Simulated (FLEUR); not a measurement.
# TiNi: energy against a fixed spin moment, part 2 of 2

Wanted: E(M) for TiNi, with its minima.

FLEUR MaX-R8.1; PBE; all-electron FLAPW, Dirac cores, scalar-relativistic bands.

So far. Step 2 (Unconstrained state): After 44 cycles the seed has died away: no moment is left. Step 3 (No spin polarisation): Its energy lies -0.0 meV a cell from the free run's.

**4. Moment fixed at 0.075 μB**

Two Fermi energies hold the total moment; the run starts from the free run's density.

Input file inp.xml:

```
<?xml version="1.0" encoding="UTF-8" standalone="no"?>
<fleurInput fleurInputVersion="0.39">
   <comment>
      TiNi
   </comment>
   <calculationSetup>
      <cutoffs Kmax="3.6" Gmax="10.8" GmaxXC="10.8" numbands="0"/>
      <scfLoop itmax="120" minDistance="0.00002" maxIterBroyd="15" imix="Anderson" alpha="0.05" precondParam="0.0" spinf="2.0" sdNocoIR="T"/>
      <coreElectrons ctail="T" frcor="F" kcrel="0" coretail_lmax="0"/>
      <xcFunctional name="pbe" relativisticCorrections="F"/>
      <magnetism jspins="2" fixed_moment="-0.075"/>
      <soc l_soc="F" theta="0.0" phi="0.0" spav="F"/>
      <expertModes spex="0" secvar="F"/>
      <geometryOptimization l_f="F" forcealpha="1.0" forcemix="BFGS" epsdisp="0.00001" epsforce="0.00001"/>
      <ldaU l_linMix="F" mixParam="0.05" spinf="1.0"/>
   </calculationSetup>
   <cell>
      <bzIntegration valenceElectrons="30.0" mode="hist" fermiSmearingEnergy="0.00183747">
         <kPointListSelection listName="default-1"/>
         <xi:include xmlns:xi="http://www.w3.org/2001/XInclude" href="kpts.xml"> </xi:include>
      </bzIntegration>
      <xi:include xmlns:xi="http://www.w3.org/2001/XInclude" href="sym.xml"> </xi:include>
      <bulkLattice scale="1.0">
         <bravaisMatrix>
            <row-1>    5.6975242656690002     0.0000000000000000     0.0000000000000000</row-1>
            <row-2>    0.0000000000000000     5.6975242656690002     0.0000000000000000</row-2>
            <row-3>    0.0000000000000000     0.0000000000000000     5.6975242656690002</row-3>
         </bravaisMatrix>
      </bulkLattice>
   </cell>
   <atomSpecies>
      <species name="Titanium (Ti)" element="Ti" atomicNumber="22">
         <mtSphere radius="2.41" gridPoints="797" logIncrement="0.015"/>
         <atomicCutoffs lmax="10" lnonsphr="8"/>
         <electronConfig flipSpins="F">
            <coreConfig>(1s1/2) (2s1/2) (2p1/2) (2p3/2)</coreConfig>
            <valenceConfig>(3s1/2) (3p1/2) (3p3/2) (4s1/2) (3d3/2) (3d5/2)</valenceConfig>
            <stateOccupation state="(3d3/2)" spinUp="0.400000" spinDown="0.400000"/>
            <stateOccupation state="(3d5/2)" spinUp="0.600000" spinDown="0.600000"/>
         </electronConfig>
         <energyParameters s="4" p="4" d="3" f="4"/>
         <lo type="SCLO" l="0" n="3" eDeriv="0"/>
         <lo type="SCLO" l="1" n="3" eDeriv="0"/>
      </species>
      <species name="Nickel (Ni1.000" element="Ni" atomicNumber="28">
         <mtSphere radius="2.41" gridPoints="797" logIncrement="0.015"/>
         <atomicCutoffs lmax="10" lnonsphr="8"/>
         <electronConfig flipSpins="F">
            <coreConfig>(1s1/2) (2s1/2) (2p1/2) (2p3/2)</coreConfig>
            <valenceConfig>(3s1/2) (3p1/2) (3p3/2) (4s1/2) (3d3/2) (3d5/2)</valenceConfig>
            <stateOccupation state="(3d3/2)" spinUp="1.6" spinDown="1.6"/>
            <stateOccupation state="(3d5/2)" spinUp="2.9" spinDown="1.9"/>
         </electronConfig>
         <energyParameters s="4" p="4" d="3" f="4"/>
         <lo type="SCLO" l="0" n="3" eDeriv="0"/>
         <lo type="SCLO" l="1" n="3" eDeriv="0"/>
      </species>
   </atomSpecies>
   <atomGroups>
      <atomGroup species="Titanium (Ti)">
         <relPos label="                   1">1.000/2.000 1.000/2.000 1.000/2.000</relPos>
         <force calculate="T" relaxXYZ="TTT"/>
      </atomGroup>
      <atomGroup species="Nickel (Ni1.000">
         <relPos label="                   2">.0000000000 .0000000000 .0000000000</relPos>
         <force calculate="T" relaxXYZ="TTT"/>
      </atomGroup>
   </atomGroups>
   <output dos="F" band="F" slice="F">
      <bandDOS minEnergy="-.5*Htr" maxEnergy="0.5*Htr" sigma="0.015" storeEVData="T"/>
      <plotting iplot="0" polar="F">
         <plot TwoD="T" vec1="  1.0  0.0  0.0" vec2="  0.0  1.0  0.0" vec3="  0.0  0.0  1.0" zero="  0.0  0.0  0.0" file="plot"/>
      </plotting>
      <moessbauerParams electricFieldGradient="F" isomerShift="F" coreHyperfine="F" valenceHyperfine="F"/>
   </output>
</fleurInput>
```

The run is started by

```bash
> OMP_NUM_THREADS=1 mpirun -n 4 fleur_MPI > fleur.log
```

The program printed:

```text
[banner, memory and clock lines left out]
Welcome to FLEUR        (www.flapw.de)
      MaX-Release 8.1          (www.max-centre.eu)

 ========== k-point set info ==========
 Selected k-point list: default-1
 k-point list type: mesh
 12 x 12 x 12
 Number of k points: 84

 [... set-up left out ...]
 Iteration:     1   Distance:       0.92988658 me/bohr^3
 Iteration:     2   Distance:       0.88560567 me/bohr^3
 Iteration:     3   Distance:       0.06555975 me/bohr^3
 Iteration:     4   Distance:       0.06217424 me/bohr^3
 Iteration:     5   Distance:       0.02091535 me/bohr^3
 Iteration:     6   Distance:       0.01851346 me/bohr^3
 Iteration:     7   Distance:       0.00401274 me/bohr^3
 Iteration:     8   Distance:       0.00285715 me/bohr^3
 Iteration:     9   Distance:       0.00315798 me/bohr^3
 Iteration:    10   Distance:       0.00138114 me/bohr^3
 Iteration:    11   Distance:       0.00049221 me/bohr^3
 Iteration:    12   Distance:       0.00050054 me/bohr^3
 Iteration:    13   Distance:       0.00017598 me/bohr^3
 Iteration:    14   Distance:       0.00001550 me/bohr^3

 ********************************************************************
 Run finished successfully
 Stop message:
   all done
 ********************************************************************

--- out.xml (last complete iteration) ---
<iteration numberForCurrentRun="   14" overallNumber="   58">
         [... left out ...]
         <bandgap value="0.0082534399" units="eV"/>
         <sumValenceSingleParticleEnergies value="-12.2067666308" units="Htr"/>
         <bandgap value="0.0075388080" units="eV"/>
         <sumValenceSingleParticleEnergies value="-24.4033912108" units="Htr"/>
         <FermiEnergy value="0.3385478230" units="Htr"/>
         <FixedTotalMoment fermiEnergyUp="0.3383030899" fermiEnergyDown="0.3385478230" units="Htr"/>
         [... left out ...]
         <magneticMomentsInMTSpheres units="muBohr">
            <globalMagMoment atomType="1" vec="0.00000   0.00000  -0.04196"/>
            <globalMagMoment atomType="2" vec="0.00000   0.00000  -0.02354"/>
         </magneticMomentsInMTSpheres>
         [... left out ...]
         <totalEnergy value="    -2374.6753543657" units="Htr">
            <sumOfEigenvalues value="    -1369.9373344088">
               <coreElectrons value="-1345.5339431980"/>
               <valenceElectrons value="-24.4033912108"/>
            </sumOfEigenvalues>
         [... left out ...]
            <freeEnergy value="-2374.6763484083"/>
            <extrapolationTo0K value="-2374.6758513870"/>
         </totalEnergy>
         <densityConvergence units="me/bohr^3">
            <chargeDensity spin="1" distance="0.0000093891"/>
            <chargeDensity spin="2" distance="0.0000064943"/>
            <overallChargeDensity distance="0.0000045102"/>
            <spinDensity distance="0.0000155022"/>
         </densityConvergence>
      </iteration>
```

The job ended after 11 s (4 MPI ranks of Intel Xeon Platinum 8559C (Emerald Rapids), shared host; peak memory 0.24 GiB).

Numbers from this step:

```
magnetization : -0.075 μB
```

Its energy lies +0.1 meV a cell from the free run's.

**5. Moment fixed at 0.15 μB**

Changes to inp.xml since step 4:

```diff
@@ -10,3 +10,3 @@
       <xcFunctional name="pbe" relativisticCorrections="F"/>
-      <magnetism jspins="2" fixed_moment="-0.075"/>
+      <magnetism jspins="2" fixed_moment="-0.15"/>
       <soc l_soc="F" theta="0.0" phi="0.0" spav="F"/>
```

The program printed:

```text
[banner, memory and clock lines left out]
Welcome to FLEUR        (www.flapw.de)
      MaX-Release 8.1          (www.max-centre.eu)

 ========== k-point set info ==========
 Selected k-point list: default-1
 k-point list type: mesh
 12 x 12 x 12
 Number of k points: 84

 [... set-up left out ...]
 Iteration:     1   Distance:       1.85859602 me/bohr^3
 Iteration:     2   Distance:       1.77013707 me/bohr^3
 Iteration:     3   Distance:       0.13129019 me/bohr^3
 Iteration:     4   Distance:       0.12446203 me/bohr^3
 Iteration:     5   Distance:       0.04073789 me/bohr^3
[...]
<sumOfEigenvalues value="    -1369.9364458361">
               <coreElectrons value="-1345.5334599457"/>
               <valenceElectrons value="-24.4029858904"/>
            </sumOfEigenvalues>
         [... left out ...]
            <freeEnergy value="-2374.6763334276"/>
            <extrapolationTo0K value="-2374.6758479721"/>
         </totalEnergy>
         <densityConvergence units="me/bohr^3">
            <chargeDensity spin="1" distance="0.0000106933"/>
            <chargeDensity spin="2" distance="0.0000082498"/>
            <overallChargeDensity distance="0.0000100821"/>
            <spinDensity distance="0.0000162223"/>
         </densityConvergence>
      </iteration>
```

Elapsed: 14 s, on 4 MPI ranks; peak memory 0.26 GiB; 56 s of CPU time.

Read from the output:

```
magnetization : -0.15 μB
```

Its energy lies +0.5 meV a cell from the free run's.

**6. Moment fixed at 0.225 μB**

Changes to inp.xml since step 5:

```diff
@@ -10,3 +10,3 @@
       <xcFunctional name="pbe" relativisticCorrections="F"/>
-      <magnetism jspins="2" fixed_moment="-0.15"/>
+      <magnetism jspins="2" fixed_moment="-0.225"/>
       <soc l_soc="F" theta="0.0" phi="0.0" spav="F"/>
```

The program printed:

```text
[banner, memory and clock lines left out]
Welcome to FLEUR        (www.flapw.de)
      MaX-Release 8.1          (www.max-centre.eu)

 ========== k-point set info ==========
 Selected k-point list: default-1
 k-point list type: mesh
 12 x 12 x 12
 Number of k points: 84

 [... set-up left out ...]
 Iteration:     1   Distance:       2.78459771 me/bohr^3
 Iteration:     2   Distance:       2.65217005 me/bohr^3
 Iteration:     3   Distance:       0.19943127 me/bohr^3
 Iteration:     4   Distance:       0.18631026 me/bohr^3
 Iteration:     5   Distance:       0.05950395 me/bohr^3
[...]
<sumOfEigenvalues value="    -1369.9349190937">
               <coreElectrons value="-1345.5326239581"/>
               <valenceElectrons value="-24.4022951356"/>
            </sumOfEigenvalues>
         [... left out ...]
            <freeEnergy value="-2374.6763055278"/>
            <extrapolationTo0K value="-2374.6758383756"/>
         </totalEnergy>
         <densityConvergence units="me/bohr^3">
            <chargeDensity spin="1" distance="0.0000062856"/>
            <chargeDensity spin="2" distance="0.0000073021"/>
            <overallChargeDensity distance="0.0000105188"/>
            <spinDensity distance="0.0000086610"/>
         </densityConvergence>
      </iteration>
```

Run time: 14 s. Hardware: 4 MPI ranks; peak memory 0.26 GiB.

Read from the output:

- magnetization: -0.225 μB

Its energy lies +1.3 meV a cell from the free run's.

**7. All moments**

The other moments were run in the same way.

Energy over the lowest against total spin moment:

```csv
total spin moment (μB a cell),energy over the lowest (meV a cell)
0.000,0
0.000,0.00129
0.075,0.129
0.150,0.537
0.225,1.30
0.300,2.52
0.375,4.40
0.450,7.16
0.525,11.0
0.600,16.0
```

The moment, largest sphere moment by total spin moment:

| total spin moment (μB a cell) | moment, largest sphere moment (μB) |
| --- | --- |
| 0.000 | 0 |
| 0.000 | 1.0e-5 |
| 0.075 | 0.0420 |
| 0.150 | 0.0838 |
| 0.225 | 0.126 |
| 0.300 | 0.167 |
| 0.375 | 0.209 |
| 0.450 | 0.251 |
| 0.525 | 0.292 |
| 0.600 | 0.332 |

**8. Outcome**

```json
{
  "moment of the free run": "9.0e-6 μB a cell",
  "moment of the lowest point": "0 μB a cell",
  "energy of the spinless run": "0 meV a cell over the lowest"
}
```

The curve is lowest at zero moment. The free run fell to the same state without moments. Opposed orders, which also have no total moment, were not run.

[Logs and program files are shortened in this print: banners, set-up blocks, solver, clock and traceback lines can be left out without a mark of their own.]

[Logs are printed without paths, hosts, clocks, repeated set-up lines and the standing remarks that a program may print on its own settings, such as how far it seeks lower states.]

[Hosts, paths, dates, database ids (printed as entryN), source tags and the programs' standing remarks are cut or masked in the printed files.]

[Where a cell is said to come from a database of computed structures, the database is the Materials Project.]
